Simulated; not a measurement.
# LuAsO4 (I4_1/amd): V_O-H, q = 0, part 3 of 3

Wanted: the geometry of V_O-H at charge 0 in LuAsO4 (I4_1/amd), and the states that it brings. We take a cell of 24 host atoms with 1 O taken out and 1 H put in.

Plane-wave PAW DFT, LDA; relaxation and single points of a defect supercell.

So far. Step 3 (Single point): Under LDA at the first k-point of a 2×2×2 shifted mesh, the highest filled state is spin up, spread over 6 of 24 atoms, and the lowest empty one, 0.61 eV above it, is spin down, spread over 6 of 24 atoms.

## (4) Single point on the relaxed structure

Level of this step: plane-wave PAW DFT, LDA; single point of a neutral defect supercell on the structure relaxed with LDA; PAW set soft_1.

The energy is taken again at a 2×2×2 shifted mesh, on the same structure.

q0_M1.s4/input.yaml

```yaml
crystal:
  checkpoint: "../q0_M1.relax.run"
  host: checkpoint
basis:
  ecutwfc: 420
  xc_grid: 2
hamiltonian:
  xc: lda
  pseudopotentials: { kind: paw, paw: { folder: soft_1 }, xc_functional: pbe }
kpoints:
  mp_grid: { grid: [2, 2, 2], shift: [0.5, 0.5, 0.5] }
magnetization:
  spin_polarized: true
  initial_magnetization: 1
  spin_locking: { lock_magnetization: hard }
scf:
  occupations: { method: fermi_dirac, width: 0.01 }
  max_iter: 60
  eigensolver: { kind: davidson }
output:
  forces: true
  eigenvalues: true
  charged_corrections:
    epsilon: [3.56, 3.56, 4.07]
    static_epsilon: [9.12, 9.12, 10.4]
    defect_position: [0.183945, 0.5, 0.56996]
checkpoint:
  write: "../q0_M1.s4.run"
  compress: false
  write_wavefunctions: false
  write_every: 100000
```

The run is started by

```
> dft run input.yaml --threads 4 --pin off --max-ram 15073MiB --backend cpu --events-out ev --progress --plain --runs-dir out
```

Numbers of over 12 decimals in the logs are rounded to 6 here.

The program printed:

```text
[...]
Crystal: 24 atoms, lattice volume = 291.127 Å³
Basis set: ecut = 420 eV, 5713 PW (Γ), exchange–correlation on 96×96×90 points (8 copies of the dense FFT grid, shifted against one another)
Bands: 152, of which v1, the nominal top of the filled ones, is band 126 counted from 1 (125 counted from 0)
Symmetry: 1 space group operations
[...]
k-points: 4 of 8 (time reversal used)
[...]
Starting moments: Σ|m| = 1 μB on 1 of 24 sites
[...]
SCF iter  16: F=-85428.874034 eV  HF=-85428.874034 eV  |F-HF|=1.61e-8  |Δ(HF+E_count)|=   3.89e-8  Δρ=1.26e-6 (↑1.24e-6 ↓1.26e-6)  dr2=2.77e-8  dr2_m=1.97e-11  M=1.000 μB ∫|m|=1.037 μB  ethr=3.29e-11  ⟨swp⟩=4.0  Hψ=2914  notcnv=0
SCF 1 converged in 16 iterations: F = -85428.874034 eV  dr2 = 2.77e-8
[...]
Fermi energy:    11.013946 (↑ 11.867367, ↓ 9.766686) eV
[...]
--- Forces (eV/Å), atoms counted from 1 ---
  atom   1  Lu     0.03842874    -0.02447145    -0.03773179
  atom   2  Lu     0.03749837    -0.03656547    -0.01668254
  atom   3  Lu     0.01155053    -0.00966427    -0.02183825
  [... 1 atom left out ...]
  atom   5  As     0.01537463     0.00112655     0.06050168
  [... 4 atoms left out ...]
  atom  10  O     -0.01460933     0.00308473    -0.02085844
  [... 1 atom left out ...]
  atom  12  O     -0.00574412    -0.00570829    -0.00289772
  [... 1 atom left out ...]
  atom  14  O     -0.02538015    -0.00014684     0.01789905
  atom  15  O     -0.01223322    -0.00371473     0.01463608
  [... 2 atoms left out ...]
  atom  18  O     -0.03812105     0.01353377     0.03069412
  [... 3 atoms left out ...]
  atom  22  O      0.00952076     0.00677926    -0.01881565
  [... 1 atom left out ...]
  atom  24  H     -0.00209563    -0.01176348     0.00859335
  max |Σ_I F_I| component: 3.77e-5 eV/Å
--- Band table (eV; the first three rows and the last of 8) ---
[...]
[... further k-points left out ...]
[key lines of the parts left out:]
SCF converged after 16 iterations
Magnetization: 1.0000 μB (126.0000 up, 125.0000 down)
Free energy (F): -85428.874034 eV
```

The job ended after 48 s (4 threads of Arm Neoverse V2, shared host; peak memory 1.3 GiB).

Under LDA at a 2×2×2 shifted mesh the largest force component on this structure is 0.06 eV/Å. Filled and empty levels lie 0.60 eV apart.

The largest moments in the atoms' spheres: H24 0.21, O20 0.14, As5 0.08, O18 0.05, O12 0.03, Lu2 0.02 μB.

## (5) Single point on the relaxed structure

The energy is taken again at a 2×2×2 shifted mesh, on the same structure.

q0_M1.s5/input.yaml, as its differences from q0_M1.s4/input.yaml of step 4:

```diff
@@ -18,3 +18,3 @@
   max_iter: 60
-  eigensolver: { kind: davidson }
+  mixing: { algorithm: broyden }
 output:
@@ -27,3 +27,3 @@
 checkpoint:
-  write: "../q0_M1.s4.run"
+  write: "../q0_M1.s5.run"
   compress: false
```

The program printed:

```text
[...]
Warning: This run holds its total moment fixed (magnetization.spin_locking.lock_magnetization: hard) and mixes its density by anderson or broyden (scf.mixing.algorithm, typed or taken by auto). [...]
[...]
Crystal: 24 atoms, lattice volume = 291.127 Å³
Basis set: ecut = 420 eV, 5713 PW (Γ), exchange–correlation on 96×96×90 points (8 copies of the dense FFT grid, shifted against one another)
Bands: 152, of which v1, the nominal top of the filled ones, is band 126 counted from 1 (125 counted from 0)
Symmetry: 1 space group operations
[...]
k-points: 4 of 8 (time reversal used)
[...]
Starting moments: Σ|m| = 1 μB on 1 of 24 sites
[...]
Fermi energy:    11.013905 (↑ 11.867341, ↓ 9.766658) eV
[...]
--- Forces (eV/Å), atoms counted from 1 ---
  atom   1  Lu     0.03843188    -0.02445625    -0.03773318
  atom   2  Lu     0.03756906    -0.03657443    -0.01672057
  atom   3  Lu     0.01151896    -0.00967659    -0.02192644
  [... 1 atom left out ...]
  atom   5  As     0.01535464     0.00112319     0.06051271
  [... 4 atoms left out ...]
  atom  10  O     -0.01461148     0.00308366    -0.02088729
  [... 1 atom left out ...]
  atom  12  O     -0.00574576    -0.00571008    -0.00293177
  [... 1 atom left out ...]
  atom  14  O     -0.02537751    -0.00016582     0.01786042
  atom  15  O     -0.01222964    -0.00371380     0.01460720
  [... 2 atoms left out ...]
  atom  18  O     -0.03812245     0.01354877     0.03072056
  [... 3 atoms left out ...]
  atom  22  O      0.00950887     0.00677873    -0.01877491
  [... 1 atom left out ...]
  atom  24  H     -0.00211082    -0.01174751     0.00859505
  max |Σ_I F_I| component: 1.06e-4 eV/Å
--- Band table (eV; the first three rows and the last of 8) ---
[...]
[... further k-points left out ...]
[key lines of the parts left out:]
SCF converged after 17 iterations
Magnetization: 1.0000 μB (126.0000 up, 125.0000 down)
Free energy (F): -85428.874034 eV
```

Run time: 31 s. Hardware: 4 threads; peak memory 1.2 GiB.

Under LDA at a 2×2×2 shifted mesh the largest force component on this structure is 0.06 eV/Å. Filled and empty levels lie 0.60 eV apart.

The largest moments in the atoms' spheres: H24 0.21, O20 0.14, As5 0.08, O18 0.05, O12 0.03, Lu2 0.02 μB.

## (6) A series in threads

q0_M1.s0/input.yaml, as its differences from q0_M1.s5/input.yaml of step 5:

```diff
@@ -18,3 +18,2 @@
   max_iter: 60
-  mixing: { algorithm: broyden }
 output:
@@ -27,3 +26,3 @@
 checkpoint:
-  write: "../q0_M1.s5.run"
+  write: "../q0_M1.s0.run"
   compress: false
```

Single points on the same structure, on Arm Neoverse V2, shared host:

```
setting  threads  energy less the last (eV)  largest force (eV/Å)  SCF cycles     time  peak memory (GiB)
      1        1                     0.0000                 0.061          15  1.7 min               0.85
      2        2                     0.0000                 0.061          15     54 s               0.87
      4        4                     0.0000                 0.061          15     30 s                1.2
      8        4                     0.0000                 0.061          15     30 s                1.2
```

From the caveats of place-levels on the LDA run of this state at a 2×2×2 shifted mesh, each cut to its opening words:

- charge 0 (1 μB): its displacements don't fall off away from the defect: farther atoms stand 0.044 Å off the host's places
- charge 0 (1 μB): it set out from the moments of a save, which an earlier run chose

## (7) Results

```yaml
charge: 0
total_moment: 1.00 μB, locked in the input
energy_gained_in_the_first_finished_relaxation_of_this_state_as_set_up: 2.16 eV, from the start as set up
largest_displacement_from_the_places_given_at_the_start: 0.43 Å
atoms_nearest_to_the_centre: H 0.43, As 1.58, Lu 2.36, O 2.42, Lu 2.44, O 2.53 Å
highest_filled_state_at_the_first_k_point: spin up, spread over 6 of 24 atoms
lowest_empty_state_at_the_first_k_point: 0.61 eV above it, spin down, spread over 6 of 24 atoms
largest_moment_in_an_atom_s_sphere: 0.21 μB on H24
largest_contact_hyperfine_coupling: 3054 MHz (75As, As5)
largest_moment_in_an_atom_s_sphere: 0.21 μB on H24
largest_moment_in_an_atom_s_sphere: 0.21 μB on H24
```

**Reading.** At charge 0 the cell relaxes by 2.16 eV from its start (a figure that depends in part on that start) in its first finished relaxation; after the last one (LDA) atoms stand up to 0.43 Å from the places given at the start; at the first k-point the highest filled state is spread over 6 of 24 atoms and the lowest empty one lies 0.61 eV above it. place-levels (LDA) holds charge 0 at 1 μB, and puts (+1/0) at 3.04 eV above the valence top, with a gap of 3.96 eV. The energy fell by 2.160 eV from the randomly displaced start; against the sites as typed, H24 ends farthest off, by 0.43 Å, once the mean shift is taken out. What this leaves open: the images are only 6.2 Å apart; LDA makes the gap too small and tends to spread out bound carriers; spin–orbit coupling, which can matter with heavy atoms, is left out.

[Logs are printed without paths, hosts, clocks, repeated set-up lines and the standing remarks that a program may print on its own settings, such as how far it seeks lower states.]

[Hosts, paths, dates, database ids (printed as entryN), source tags and the programs' standing remarks are cut or masked in the printed files.]

[A defect's name tells the site on which it was built; relaxed atoms can leave that site.]

[For some hosts the program warned that the k-mesh of the response run may be too coarse for force constants and the static dielectric constant; such warnings are not shown here.]
